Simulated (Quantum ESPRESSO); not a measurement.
**Collinear magnetic orders of FeAgO2 with Quantum ESPRESSO**

Aim: find out which collinear order of FeAgO2 costs least.

Main program and level: Quantum ESPRESSO 7.5; PBEsol with U = 4.5 eV on Fe d (ortho-atomic projectors); plane waves with GBRV 1.5 PBEsol potentials, no spin-orbit coupling.

The database entry behind the starting cell has ideal inner coordinates that were not refined, so it need not match the best structure at ambient conditions.

## 1. Set-up

Symmetry: P6_3/mmc, No. 194, hexagonal system. The conventional cell has a = 3.039 Å, b = 3.039 Å, c = 12.395 Å, α = 90.00°, β = 90.00°, γ = 120.00°. Nearest to Fe lie 6 O at 2.04 Å. Ag has 2 O at 2.07 Å nearest. O has 3 Fe at 2.04 Å and 1 Ag at 2.07 Å nearest. Farther neighbours and most contacts between anions are not listed.

Coordinates:

```cif
data_structure
_symmetry_space_group_name_H-M 'P 1'
_symmetry_Int_Tables_number 1
_cell_length_a 3.0390
_cell_length_b 3.0390
_cell_length_c 12.3950
_cell_angle_alpha 90.000
_cell_angle_beta 90.000
_cell_angle_gamma 120.000
_cell_volume 99.14
loop_
_atom_site_label
_atom_site_type_symbol
_atom_site_fract_x
_atom_site_fract_y
_atom_site_fract_z
_atom_site_occupancy
Fe1 Fe 0.00000 0.00000 0.00000 1
Fe2 Fe 0.00000 0.00000 0.50000 1
Ag3 Ag 0.33333 0.66667 0.25000 1
Ag4 Ag 0.66667 0.33333 0.75000 1
O5 O 0.33333 0.66667 0.08330 1
O6 O 0.66667 0.33333 0.58330 1
O7 O 0.33333 0.66667 0.41670 1
O8 O 0.66667 0.33333 0.91670 1
```

The cell comes from the Crystallography Open Database.

## 2. Run 1, typed as ferro ++

The signs are those of the starting moments on the seeded atoms, the atoms that are given a moment.

pw.in reads:

```
&CONTROL
  calculation = 'scf'
  prefix = 'pwscf'
  outdir = './tmp'
  pseudo_dir = './pseudo'
  disk_io = 'nowf'
/
&SYSTEM
  ibrav = 0
  nat = 8
  ntyp = 3
  ecutwfc = 40
  ecutrho = 280
  nbnd = 64
  occupations = 'smearing'
  smearing = 'fd'
  degauss = 0.00367493
  nspin = 2
  starting_magnetization(1) = 0.25
  starting_magnetization(2) = 0
  starting_magnetization(3) = 0
/
&ELECTRONS
  conv_thr = 1.6d-08
  electron_maxstep = 150
  mixing_beta = 0.3
/
ATOMIC_SPECIES
Fe     55.8450 fe_pbesol_v1.5.uspp.F.UPF
Ag    107.8682 ag_pbesol_v1.4.uspp.F.UPF
O      15.9990 o_pbesol_v1.2.uspp.F.UPF
CELL_PARAMETERS angstrom
   3.0390000000    0.0000000000    0.0000000000
  -1.5195000000    2.6318512021    0.0000000000
   0.0000000000    0.0000000000   12.3950000000
ATOMIC_POSITIONS crystal
Fe      0.0000000000    0.0000000000    0.0000000000
Fe      0.0000000000    0.0000000000    0.5000000000
Ag      0.3333333333    0.6666666667    0.2500000000
Ag      0.6666666667    0.3333333333    0.7500000000
O       0.3333333333    0.6666666667    0.0833000000
O       0.6666666667    0.3333333333    0.5833000000
O       0.3333333333    0.6666666667    0.4167000000
O       0.6666666667    0.3333333333    0.9167000000
K_POINTS automatic
8 8 2 0 0 0
HUBBARD {ortho-atomic}
U Fe-3d 4.5000
```

Command:

```console
OMP_NUM_THREADS=1 mpirun -n 4 pw.x -nk 4 -in pw.in > pw.out
```

The log of the run:

```text
Program PWSCF v.7.5 starts

     Message from routine setup:
     using ibrav=0 with symmetry is DISCOURAGED, use correct ibrav instead

     K-points division:     npool     =       4
     Subspace diagonalization in iterative solution of the eigenvalue problem:

     G-vector sticks info
     --------------------
     sticks:   dense  smooth     PW     G-vecs:    dense   smooth      PW
     Sum         649     367    109                53045    22877    3917

     Using Slab Decomposition

     bravais-lattice index     =            0
     lattice parameter (alat)  =       5.7429  a.u.
     unit-cell volume          =     669.0139 (a.u.)^3
     number of atoms/cell      =            8
     number of atomic types    =            3
     number of electrons       =        94.00
     number of Kohn-Sham states=           64
     kinetic-energy cutoff     =      40.0000  Ry
     charge density cutoff     =     280.0000  Ry
     scf convergence threshold =      1.6E-08
     mixing beta               =       0.3000
     number of iterations used =            8  plain     mixing
     Exchange-correlation= SLA  PW   PSX  PSC
                           (   1   4  10   8   0   0   0)
     Hubbard projectors: ortho-atomic
     Hubbard parameters of DFT+U (Dudarev formulation) in eV:
     U(Fe-3d) =  4.5000

     Internal variables: lda_plus_u =T, lda_plus_u_kind = 0

     Internal variables: orbital_resolved =F, hub_pot_fix =F, apply_U = F

     celldm(1)=   5.742878  celldm(2)=   0.000000  celldm(3)=   0.000000
     celldm(4)=   0.000000  celldm(5)=   0.000000  celldm(6)=   0.000000

     crystal axes: (cart. coord. in units of alat)
               a(1) = (   1.000000   0.000000   0.000000 )
               a(2) = (  -0.500000   0.866025   0.000000 )
               a(3) = (   0.000000   0.000000   4.078644 )

     reciprocal axes: (cart. coord. in units 2 pi/alat)
               b(1) = (  1.000000  0.577350 -0.000000 )
               b(2) = (  0.000000  1.154701  0.000000 )
               b(3) = (  0.000000 -0.000000  0.245180 )

     PseudoPot. # 1 for Fe read from file:
     fe_pbesol_v1.5.uspp.F.UPF
     Pseudo is Ultrasoft + core correction, Zval = 16.0
     Generated by new atomic code, or converted to UPF format
     Using radial grid of  861 points,  6 beta functions with:
                l(1) =   0
                l(2) =   0
                l(3) =   1
                l(4) =   1
                l(5) =   2
                l(6) =   2
     Q(r) pseudized with  8 coefficients,  rinner =    1.000   1.000   1.000
                                                       1.000   1.000

     PseudoPot. # 2 for Ag read from file:
     ag_pbesol_v1.4.uspp.F.UPF
     Pseudo is Ultrasoft + core correction, Zval = 19.0
     Generated by new atomic code, or converted to UPF format
     Using radial grid of  887 points,  6 beta functions with:
                l(1) =   0
                l(2) =   0
                l(3) =   1
                l(4) =   1
                l(5) =   2
                l(6) =   2
     Q(r) pseudized with  6 coefficients,  rinner =    1.300   1.300   1.300
                                                       1.300   1.300

     PseudoPot. # 3 for O  read from file:
     o_pbesol_v1.2.uspp.F.UPF
     Pseudo is Ultrasoft + core correction, Zval =  6.0
     Generated by new atomic code, or converted to UPF format
     Using radial grid of  737 points,  5 beta functions with:
                l(1) =   0
                l(2) =   0
                l(3) =   1
                l(4) =   1
                l(5) =   2
     Q(r) pseudized with  8 coefficients,  rinner =    0.900   0.900   0.900
                                                       0.900   0.900

     atomic species   valence    mass     pseudopotential
     Fe               16.00    55.84500     Fe( 1.00)
     Ag               19.00   107.86820     Ag( 1.00)
     O                 6.00    15.99900     O ( 1.00)

     Starting magnetic structure
     atomic species   magnetization
     Fe              0.250
     Ag              0.000
     O               0.000

     24 Sym. Ops., with inversion, found (12 have fractional translation)

   Cartesian axes

     site n.     atom                  positions (alat units)
         1        Fe     tau(   1) = (   0.0000000   0.0000000   0.0000000  )
         2        Fe     tau(   2) = (   0.0000000   0.0000000   2.0393221  )
         3        Ag     tau(   3) = (  -0.0000000   0.5773503   1.0196611  )
         4        Ag     tau(   4) = (   0.5000000   0.2886751   3.0589832  )
         5        O      tau(   5) = (  -0.0000000   0.5773503   0.3397511  )
         6        O      tau(   6) = (   0.5000000   0.2886751   2.3790732  )
         7        O      tau(   7) = (  -0.0000000   0.5773503   1.6995711  )
         8        O      tau(   8) = (   0.5000000   0.2886751   3.7388932  )

     number of k points=    20  Fermi-Dirac smearing, width (Ry)=  0.0037
                       cart. coord. in units 2pi/alat
        k(    1) = (   0.0000000   0.0000000   0.0000000), wk =   0.0078125
        k(    2) = (   0.0000000   0.0000000  -0.1225898), wk =   0.0078125
        k(    3) = (   0.0000000   0.1443376   0.0000000), wk =   0.0468750
        k(    4) = (   0.0000000   0.1443376  -0.1225898), wk =   0.0468750
        k(    5) = (   0.0000000   0.2886751   0.0000000), wk =   0.0468750
        [... 15 further k-points ...]

     Dense  grid:    53045 G-vectors     FFT dimensions: (  32,  32, 128)

     Smooth grid:    22877 G-vectors     FFT dimensions: (  24,  24,  96)

     Check: negative core charge=   -0.000025
     Generating pointlists ...
     new r_m :   0.2763 (alat units)  1.5869 (a.u.) for type    1
     new r_m :   0.2805 (alat units)  1.6107 (a.u.) for type    2
     new r_m :   0.2763 (alat units)  1.5869 (a.u.) for type    3

     Initial potential from superposition of free atoms

     starting charge      90.9999, renormalised to      94.0000

     STARTING HUBBARD OCCUPATIONS:

     =================== HUBBARD OCCUPATIONS ===================
     ------------------------ ATOM    1 ------------------------
     Tr[ns(  1)] (up, down, total) =   5.00000  0.00000  5.00000
     Atomic magnetic moment for atom   1 =   5.00000
     [... lines left out ...]
     ------------------------ ATOM    2 ------------------------
     Tr[ns(  2)] (up, down, total) =   5.00000  0.00000  5.00000
     Atomic magnetic moment for atom   2 =   5.00000
     [... lines left out ...]
     Number of occupied Hubbard levels =   10.0000

     Atomic wfc used for Hubbard projectors are orthogonalized

     Starting wfcs are   68 randomized atomic wfcs

     Self-consistent Calculation

     iteration #  1     ecut=    40.00 Ry     beta= 0.30
     Davidson diagonalization with overlap
     ethr =  1.00E-02,  avg # of iterations =  4.2

     =================== HUBBARD OCCUPATIONS ===================
     ------------------------ ATOM    1 ------------------------
     Tr[ns(  1)] (up, down, total) =   4.95953  4.67269  9.63223
     Atomic magnetic moment for atom   1 =   0.28684
     [... lines left out ...]
     ------------------------ ATOM    2 ------------------------
     Tr[ns(  2)] (up, down, total) =   4.95953  4.67269  9.63223
     Atomic magnetic moment for atom   2 =   0.28684
     [... lines left out ...]
     Number of occupied Hubbard levels =   19.2645

     total energy              =   -1186.51121146 Ry
     estimated scf accuracy    <      79.39156833 Ry

     total magnetization       =     0.59 Bohr mag/cell
     absolute magnetization    =     1.32 Bohr mag/cell

     iteration #  2     ecut=    40.00 Ry     beta= 0.30
     Davidson diagonalization with overlap
     ethr =  1.00E-02,  avg # of iterations =  4.4

     total energy              =   -1211.48792870 Ry
     estimated scf accuracy    <     188.29825048 Ry

     total magnetization       =     0.30 Bohr mag/cell
     absolute magnetization    =     0.39 Bohr mag/cell

     iteration #  3     ecut=    40.00 Ry     beta= 0.30
     Davidson diagonalization with overlap
     ethr =  1.00E-02,  avg # of iterations =  4.7

     total energy              =   -1218.86084525 Ry
     estimated scf accuracy    <      17.45799077 Ry

     total magnetization       =     6.00 Bohr mag/cell
     absolute magnetization    =     6.22 Bohr mag/cell

     [... further iterations left out ...]

     iteration # 17     ecut=    40.00 Ry     beta= 0.30
     Davidson diagonalization with overlap
     ethr =  2.72E-09,  avg # of iterations =  2.0

     total energy              =   -1220.06629024 Ry
     estimated scf accuracy    <       0.00000238 Ry

     total magnetization       =    10.00 Bohr mag/cell
     absolute magnetization    =    10.00 Bohr mag/cell

     iteration # 18     ecut=    40.00 Ry     beta= 0.30
     Davidson diagonalization with overlap
     ethr =  2.53E-09,  avg # of iterations =  1.0

     total energy              =   -1220.06629038 Ry
     estimated scf accuracy    <       0.00000029 Ry

     total magnetization       =    10.00 Bohr mag/cell
     absolute magnetization    =    10.00 Bohr mag/cell

     iteration # 19     ecut=    40.00 Ry     beta= 0.30
     Davidson diagonalization with overlap
     ethr =  3.10E-10,  avg # of iterations =  1.9

     total energy              =   -1220.06629047 Ry
     estimated scf accuracy    <       0.00000004 Ry

     total magnetization       =    10.00 Bohr mag/cell
     absolute magnetization    =    10.00 Bohr mag/cell

     iteration # 20     ecut=    40.00 Ry     beta= 0.30
     Davidson diagonalization with overlap
     ethr =  4.05E-11,  avg # of iterations =  1.5

     Magnetic moment per site  (integrated on atomic sphere of radius R)
     atom   1 (R=0.276)  charge= 13.0670  magn=  3.9958
     atom   2 (R=0.276)  charge= 13.0670  magn=  3.9958
     atom   3 (R=0.280)  charge= 15.3455  magn=  0.0371
     atom   4 (R=0.280)  charge= 15.3455  magn=  0.0371
     atom   5 (R=0.276)  charge=  5.5707  magn=  0.2779
     atom   6 (R=0.276)  charge=  5.5707  magn=  0.2779
     atom   7 (R=0.276)  charge=  5.5707  magn=  0.2779
     atom   8 (R=0.276)  charge=  5.5707  magn=  0.2779

     End of self-consistent calculation

     =================== HUBBARD OCCUPATIONS ===================
     ------------------------ ATOM    1 ------------------------
     Tr[ns(  1)] (up, down, total) =   4.98007  0.70811  5.68819
     Atomic magnetic moment for atom   1 =   4.27196
     [... lines left out ...]
     ------------------------ ATOM    2 ------------------------
     Tr[ns(  2)] (up, down, total) =   4.98007  0.70811  5.68819
     Atomic magnetic moment for atom   2 =   4.27196
     [... lines left out ...]
     Number of occupied Hubbard levels =   11.3764

     [... lines left out ...]
     the Fermi energy is    12.1264 ev

!    total energy              =   -1220.06629050 Ry
     estimated scf accuracy    <          3.4E-09 Ry
     smearing contrib. (-TS)   =      -0.00000007 Ry
     internal energy E=F+TS    =   -1220.06629043 Ry

     The total energy is F=E-TS. E is the sum of the following terms:
     one-electron contribution =    -636.14911435 Ry
     hartree contribution      =     360.05743508 Ry
     xc contribution           =    -143.98846197 Ry
     ewald contribution        =    -800.17791989 Ry
     Hubbard energy            =       0.19177069 Ry

     total magnetization       =    10.00 Bohr mag/cell
     absolute magnetization    =    10.00 Bohr mag/cell

     convergence has been achieved in  20 iterations

=------------------------------------------------------------------------------=
   JOB DONE.
=------------------------------------------------------------------------------=
```

Run time: 51 s. Hardware: 4 MPI ranks of AMD EPYC 7R13 (Zen 3), shared host; peak memory 0.72 GiB.

Spin moment in the atom's sphere by atom:

| atom | spin moment in the atom's sphere (μB) |
| --- | --- |
| Fe1 | 4.00 |
| Fe2 | 4.00 |
| Ag3 | 0.04 |
| Ag4 | 0.04 |
| O5 | 0.28 |
| O6 | 0.28 |
| O7 | 0.28 |
| O8 | 0.28 |

Numbers from this step:

- smearing term TS: 9.64e-7 eV
- magnetization: 10 μB
- absolute magnetization: 10.00 μB
- final state: ferromagnetic

(Continued in part 2 of 2.)

[Logs and program files are shortened in this print: banners, set-up blocks, solver, clock and traceback lines can be left out without a mark of their own.]

[Logs are printed without paths, hosts, clocks, repeated set-up lines and the standing remarks that a program may print on its own settings, such as how far it seeks lower states.]

[Hosts, paths, dates, database ids (printed as entryN), source tags and the programs' standing remarks are cut or masked in the printed files.]

[Where a cell is said to come from a database of computed structures, the database is the Materials Project.]
